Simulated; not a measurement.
## Si3N4 (P6_3/m): V_N, q = +1

How does the lattice of Si3N4 (P6_3/m) respond to V_N at charge +1, and which states lie at the filling edge? The model is a cell of 210 host atoms with 1 N taken out.

Program: an electronic-structure code. Level of theory: plane-wave PAW DFT, PBEsol and HSE06; relaxation and single points of a defect supercell at fixed charge in a uniform background. Results are calculated unless marked as measured.

Report form: the programs' logs are mostly left out.

## Step 1: The structure

The cell holds 209 atoms: 90 Si and 119 N. Its edges and angles: a = 13.206 Å, b = 13.206 Å, c = 14.551 Å, α = 90.0°, β = 90.0°, γ = 120.0°. It derives from Si3N4 (space group P6_3/m). Nearest the centre at fractional (0.576, 0.453, 0.550): Si142 at 1.74 Å, Si101 at 1.74 Å, Si98 at 1.74 Å, N104 at 2.78 Å, N164 at 2.82 Å, N123 at 2.82 Å, N157 at 2.82 Å, N116 at 2.82 Å. The cell carries charge +1.

Known beforehand: the electronic dielectric constant, (4.29, 4.29, 4.37), and the static one, (8.29, 8.29, 8.25), computed on the host (DFPT, PBEsol).

The cell's shortest repeat is 13.2 Å.

## Step 2: Relaxing the atoms, PBEsol

Each atom starts 0.04 Å or so off its site in a random direction: a symmetric start keeps its symmetry, and would miss off-centre moves and Jahn–Teller distortions. Forces are taken at one point at (¼, ¼, ¼). The cell holds 1 electron fewer than the neutral one, with a uniform background that keeps it neutral on the whole.

The input, qp1.relax/input.yaml:

```yaml
crystal:
  lattice:
    - [11.43668372, 6.60297242, 0.0]
    - [-11.43668372, 6.60297242, 0.0]
    - [0.0, 0.0, 2.91025635]
  atoms:
    - { symbol: Si, position: [0.019501, 0.806555, 0.75] }
    - { symbol: Si, position: [0.352834, 0.473222, 0.75] }
    - { symbol: Si, position: [0.686167, 0.139889, 0.75] }
    - { symbol: Si, position: [0.212945, 0.019501, 0.25] }
    - { symbol: Si, position: [0.546278, 0.686167, 0.25] }
    - { symbol: Si, position: [0.879612, 0.352834, 0.25] }
    - { symbol: Si, position: [0.139889, 0.453722, 0.25] }
    - { symbol: Si, position: [0.473222, 0.120388, 0.25] }
    - { symbol: Si, position: [0.806555, 0.787055, 0.25] }
    - { symbol: Si, position: [0.193445, 0.212945, 0.75] }
    - { symbol: Si, position: [0.526778, 0.879612, 0.75] }
    - { symbol: Si, position: [0.860111, 0.546278, 0.75] }
    - { symbol: Si, position: [0.120388, 0.647166, 0.75] }
    - { symbol: Si, position: [0.453722, 0.313833, 0.75] }
    - { symbol: Si, position: [0.787055, 0.980499, 0.75] }
    - { symbol: Si, position: [0.313833, 0.860111, 0.25] }
    - { symbol: Si, position: [0.647166, 0.526778, 0.25] }
    - { symbol: Si, position: [0.980499, 0.193445, 0.25] }
    - { symbol: "N", position: [0.0, 0.666667, 0.75] }
    - { symbol: "N", position: [0.333333, 0.333333, 0.75] }
    - { symbol: "N", position: [0.666667, 0.0, 0.75] }
    - { symbol: "N", position: [0.0, 0.333333, 0.25] }
    - { symbol: "N", position: [0.333333, 0.0, 0.25] }
    - { symbol: "N", position: [0.666667, 0.666667, 0.25] }
    - { symbol: "N", position: [0.213458, 0.456533, 0.75] }
    - { symbol: "N", position: [0.546792, 0.123199, 0.75] }
    - { symbol: "N", position: [0.880125, 0.789866, 0.75] }
    - { symbol: "N", position: [0.090259, 0.880125, 0.25] }
    - { symbol: "N", position: [0.423592, 0.546792, 0.25] }
    - { symbol: "N", position: [0.756926, 0.213458, 0.25] }
    - { symbol: "N", position: [0.123199, 0.576408, 0.25] }
    - { symbol: "N", position: [0.456533, 0.243074, 0.25] }
    - { symbol: "N", position: [0.789866, 0.909741, 0.25] }
    - { symbol: "N", position: [0.210134, 0.090259, 0.75] }
    - { symbol: "N", position: [0.543467, 0.756926, 0.75] }
    - { symbol: "N", position: [0.876801, 0.423592, 0.75] }
    - { symbol: "N", position: [0.119875, 0.210134, 0.25] }
    - { symbol: "N", position: [0.453208, 0.876801, 0.25] }
    - { symbol: "N", position: [0.786542, 0.543467, 0.25] }
    - { symbol: "N", position: [0.243074, 0.786542, 0.75] }
    - { symbol: "N", position: [0.576408, 0.453208, 0.75] }
    - { symbol: "N", position: [0.909741, 0.119875, 0.75] }
  supercell: [1, 1, 5]
  defects: [{ vacancy: 124 }]
total_charge: 1
basis:
  ecutwfc: 420
  xc_grid: 2
hamiltonian:
  xc: pbesol
  pseudopotentials: { kind: paw, paw: { folder: soft_1 }, xc_functional: pbe }
kpoints:
  mp_grid: { grid: [1, 1, 1], shift: [0.25, 0.25, 0.25] }
scf:
  occupations: { method: fixed }
  max_iter: 60
output:
  forces: true
  charged_corrections:
    epsilon: [4.29, 4.29, 4.37]
    static_epsilon: [8.29, 8.29, 8.25]
    defect_position: [0.576408, 0.453209, 0.55]
relax:
  f_tol: 0.02
  max_steps: 60
  random_displacement: { amplitude: 0.04, seed: 2440 }
checkpoint:
  write: "../qp1.relax.run"
  compress: false
  write_wavefunctions: true
  write_every: 100000
```

Command:

```
$ dft run input.yaml --threads 32 --pin off --max-ram 84787MiB --backend cuda --events-out ev --progress --plain --runs-dir out --max-vram 78GiB
```

Wall time 9.9 s (1 × NVIDIA GB200 with 32 threads of Arm Neoverse V2, shared host); peak memory 2.4 GiB; 33 s of CPU time.

The steps of the relaxation:

| step | energy less that of the first step (eV) | largest force component (eV/Å) |
| --- | --- | --- |
| 1 | 0.0000 | 2.7085 |
| 2 | -3.4078 | 1.6210 |
| 3 | -5.0517 | 0.8711 |
| 4 | -5.1570 | 0.2728 |
| 5 | -5.1821 | 0.0398 |
| 6 | -5.1829 | 0.0196 |

The atoms that moved most (Å, from the sites as typed, ahead of the random displacement):

| atom | dx | dy | dz | length |
| --- | --- | --- | --- | --- |
| Si98 | 0.006 | -0.084 | 0.000 | 0.084 |
| N116 | 0.019 | 0.046 | 0.008 | 0.051 |
| N157 | 0.019 | 0.046 | -0.008 | 0.050 |
| N164 | 0.009 | -0.042 | -0.022 | 0.048 |
| N123 | 0.009 | -0.042 | 0.022 | 0.048 |
| N118 | 0.009 | 0.035 | 0.000 | 0.036 |
| N104 | -0.006 | 0.030 | 0.000 | 0.031 |
| Si86 | -0.028 | 0.012 | 0.000 | 0.030 |

The largest force component ends at 0.0196 eV/Å, within the tolerance of 0.02 eV/Å. The energy fell by 5.18 eV, counted from the randomly displaced start.

Neighbours of the ideal centre at the end:

```
 atom  distance (Å)
Si101         1.726
Si142         1.727
 Si98         1.824
 N104         2.757
 N123         2.781
 N164         2.781
 N116         2.782
 N157         2.783
 N108         2.832
 N149         2.833
```

## Step 3: Single point

The energy is taken again at the zone centre alone, on the same structure.

The sampling is now the zone centre alone.

The input, qp1.gamma/input.yaml:

```yaml
crystal:
  checkpoint: "../qp1.relax.run"
  host: checkpoint
total_charge: 1
basis:
  ecutwfc: 420
  xc_grid: 2
hamiltonian:
  xc: pbesol
  pseudopotentials: { kind: paw, paw: { folder: soft_1 }, xc_functional: pbe }
kpoints:
  mp_grid: { grid: [1, 1, 1] }
scf:
  occupations: { method: fixed }
  max_iter: 60
output:
  forces: true
  charged_corrections:
    epsilon: [4.29, 4.29, 4.37]
    static_epsilon: [8.29, 8.29, 8.25]
    defect_position: [0.576408, 0.453209, 0.55]
  eigenvalues: true
checkpoint:
  read: "../qp1.relax.run"
  write: "../qp1.gamma.run"
  compress: false
  write_wavefunctions: false
  write_every: 100000
```

Elapsed: 2 s, on 1 × NVIDIA GB200 with 32 threads; peak memory 1.6 GiB; 4.6 s of CPU time.

Under PBEsol at the zone centre alone the largest force component on this structure is 0.02 eV/Å. Filled and empty levels lie 2.32 eV apart.

## Step 4: Levels and charges at this geometry

This run also reports how far each state near the gap is spread.

The sampling is now one point at (¼, ¼, ¼).

qp1.quarter/input.yaml, as its differences from qp1.gamma/input.yaml of step 3:

```diff
@@ -11,3 +11,3 @@
 kpoints:
-  mp_grid: { grid: [1, 1, 1] }
+  mp_grid: { grid: [1, 1, 1], shift: [0.25, 0.25, 0.25] }
 scf:
@@ -22,5 +22,6 @@
   eigenvalues: true
+  eigenstates: { localisation: true }
 checkpoint:
   read: "../qp1.relax.run"
-  write: "../qp1.gamma.run"
+  write: "../qp1.quarter.run"
   compress: false
```

The job ended after 3 s (1 × NVIDIA GB200 with 32 threads; peak memory 2 GiB; 31 s of CPU time).

States next to the filling edge at the first k-point, on the run's own zero (eigenstates.tsv). The participation number counts the atoms that a state is spread over, of 209; bands count from 0.

| spin | band | energy (eV) | occupation | participation | largest share on | share |
| --- | --- | --- | --- | --- | --- | --- |
| both | 471 | 7.683 | 2.00 | 67.4 | N64 | 0.04 |
| both | 472 | 7.752 | 2.00 | 52.6 | N187 | 0.06 |
| both | 473 | 7.794 | 2.00 | 81.7 | N107 | 0.04 |
| both | 474 | 7.827 | 2.00 | 35.8 | N188 | 0.05 |
| both | 475 | 7.864 | 2.00 | 112.5 | N147 | 0.02 |
| both | 476 | 7.882 | 2.00 | 53.1 | N22 | 0.05 |
| both | 477 | 10.370 | 0.00 | 7.0 | Si101 | 0.25 |
| both | 478 | 10.445 | 0.00 | 7.1 | Si98 | 0.31 |
| both | 479 | 12.234 | 0.00 | 24.8 | Si98 | 0.12 |
| both | 480 | 12.625 | 0.00 | 181.3 | Si86 | 0.01 |
| both | 481 | 12.632 | 0.00 | 183.4 | Si44 | 0.01 |

Under PBEsol at one point at (¼, ¼, ¼), the highest filled state is spread over 53 of 209 atoms, and the lowest empty one, 2.49 eV above it, is spread over 7 of 209 atoms.

## Step 5: Single point

The relaxed structure is kept and the sampling changed to a 2×2×2 shifted mesh.

The sampling is now a 2×2×2 shifted mesh.

qp1.mesh/input.yaml, as its differences from qp1.quarter/input.yaml of step 4:

```diff
@@ -11,3 +11,3 @@
 kpoints:
-  mp_grid: { grid: [1, 1, 1], shift: [0.25, 0.25, 0.25] }
+  mp_grid: { grid: [2, 2, 2], shift: [0.5, 0.5, 0.5] }
 scf:
@@ -22,6 +22,5 @@
   eigenvalues: true
-  eigenstates: { localisation: true }
 checkpoint:
   read: "../qp1.relax.run"
-  write: "../qp1.quarter.run"
+  write: "../qp1.mesh.run"
   compress: false
```

It took 4.4 s on 1 × NVIDIA GB200 with 32 threads; peak memory 1.7 GiB.

Under PBEsol at a 2×2×2 shifted mesh the largest force component on this structure is 0.02 eV/Å. Filled and empty levels lie 2.37 eV apart.

## Step 6: Levels and charges at this geometry, HSE06

Exact exchange opens the gap and lessens the self-interaction that spreads bound carriers; this run is a single point, since a relaxation would cost many times more. This run also reports how far each state near the gap is spread.

The sampling is now the zone centre alone.

The input, qp1.hyb/input.yaml:

```yaml
crystal:
  checkpoint: "../qp1.relax.run"
  host: checkpoint
total_charge: 1
basis:
  ecutwfc: 420
  xc_grid: 2
hamiltonian:
  xc: hse06
  pseudopotentials: { kind: paw, paw: { folder: soft_1 } }
kpoints:
  mp_grid: { grid: [1, 1, 1] }
scf:
  occupations: { method: fixed }
  max_iter: 60
output:
  forces: true
  charged_corrections:
    epsilon: [4.29, 4.29, 4.37]
    static_epsilon: [8.29, 8.29, 8.25]
    defect_position: [0.576408, 0.453209, 0.55]
  eigenvalues: true
  eigenstates: { localisation: true }
checkpoint:
  read: "../qp1.relax.run"
  write: "../qp1.hyb.run"
  compress: false
  write_wavefunctions: false
  write_every: 100000
```

It took 17 s on 1 × NVIDIA GB200 with 32 threads; peak memory 3.1 GiB.

Under HSE06 at the zone centre alone the largest force component on this structure is 0.32 eV/Å, so it isn't at rest in these settings.

Under HSE06 at the zone centre alone, the highest filled state is spread over 89 of 209 atoms, and the lowest empty one, 3.56 eV above it, is spread over 6 of 209 atoms.

## Step 7: Single point on the relaxed structure

Exact exchange opens the gap and lessens the self-interaction that spreads bound carriers; this run is a single point, since a relaxation would cost many times more.

The sampling is now one point at (¼, ¼, ¼).

qp1.hybq/input.yaml, as its differences from qp1.hyb/input.yaml of step 6:

```diff
@@ -11,3 +11,3 @@
 kpoints:
-  mp_grid: { grid: [1, 1, 1] }
+  mp_grid: { grid: [1, 1, 1], shift: [0.25, 0.25, 0.25] }
 scf:
@@ -22,6 +22,5 @@
   eigenvalues: true
-  eigenstates: { localisation: true }
 checkpoint:
   read: "../qp1.relax.run"
-  write: "../qp1.hyb.run"
+  write: "../qp1.hybq.run"
   compress: false
```

Run time: 27 s. Hardware: 1 × NVIDIA GB200 with 32 threads; peak memory 7 GiB; 2.2 min of CPU time.

Under HSE06 at one point at (¼, ¼, ¼) the largest force component on this structure is 0.31 eV/Å, so it isn't at rest in these settings. Filled and empty levels lie 3.74 eV apart, against 2.49 eV under PBEsol at the same k-points.

From the caveats of place-levels on the HSE06 run of this state at one point at (¼, ¼, ¼), each cut to its opening words:

- charge +1: how wide its charge is, is not read beside other atoms or cores, and a band state would take no correction

## Step 8: What came out

```yaml
charge: +1
total_moment: none, the run has no spin polarisation
energy_gained_in_the_first_finished_relaxation_of_this_state_as_set_up: 5.18 eV, from the randomly displaced start
largest_displacement_from_the_ideal_sites_pbesol: 0.08 Å
atoms_nearest_to_the_centre_pbesol: Si 1.73, Si 1.73, Si 1.82, N 2.76, N 2.78, N 2.78, N 2.78, N 2.78, N 2.83, N 2.83 Å
correction_by_place_levels_image_charge_and_alignment_hse06: 0.14 eV
highest_filled_state_at_the_first_k_point_pbesol_one_point_at: spread over 53 of 209 atoms
lowest_empty_state_at_the_first_k_point_pbesol_one_point_at: 2.49 eV above it, spread over 7 of 209 atoms
highest_filled_state_at_the_first_k_point_hse06_zone_centre_alone: spread over 89 of 209 atoms
lowest_empty_state_at_the_first_k_point_hse06_zone_centre_alone: 3.56 eV above it, spread over 6 of 209 atoms
```

What this shows: At charge +1 the cell relaxes by 5.18 eV from its start (a figure that depends in part on that start) in its first finished relaxation; after the last one (PBEsol) atoms stand up to 0.08 Å from the ideal sites; at the first k-point (PBEsol, one point at (¼, ¼, ¼)) the highest filled state is spread over 53 of 209 atoms and the lowest empty one lies 2.49 eV above it. place-levels (HSE06) holds charge +1 at 0 μB, and puts (+1/0) at 2.49 eV above the valence top, with a gap of 5.78 eV. The energy fell by 5.183 eV from the randomly displaced start; against the sites as typed, Si98 ends farthest off, by 0.08 Å. Under HSE06 at the zone centre alone the largest force component on this structure is 0.32 eV/Å, so it isn't at rest in these settings. What this leaves open (PBEsol results): one k-point off the zone centre stands for the whole zone; PBEsol makes the gap too small and tends to spread out bound carriers.

[Logs are printed without paths, hosts, clocks, repeated set-up lines and the standing remarks that a program may print on its own settings, such as how far it seeks lower states.]

[Hosts, paths, dates, database ids (printed as entryN), source tags and the programs' standing remarks are cut or masked in the printed files.]

[A defect's name tells the site on which it was built; relaxed atoms can leave that site.]

[For some hosts the program warned that the k-mesh of the response run may be too coarse for force constants and the static dielectric constant; such warnings are not shown here.]
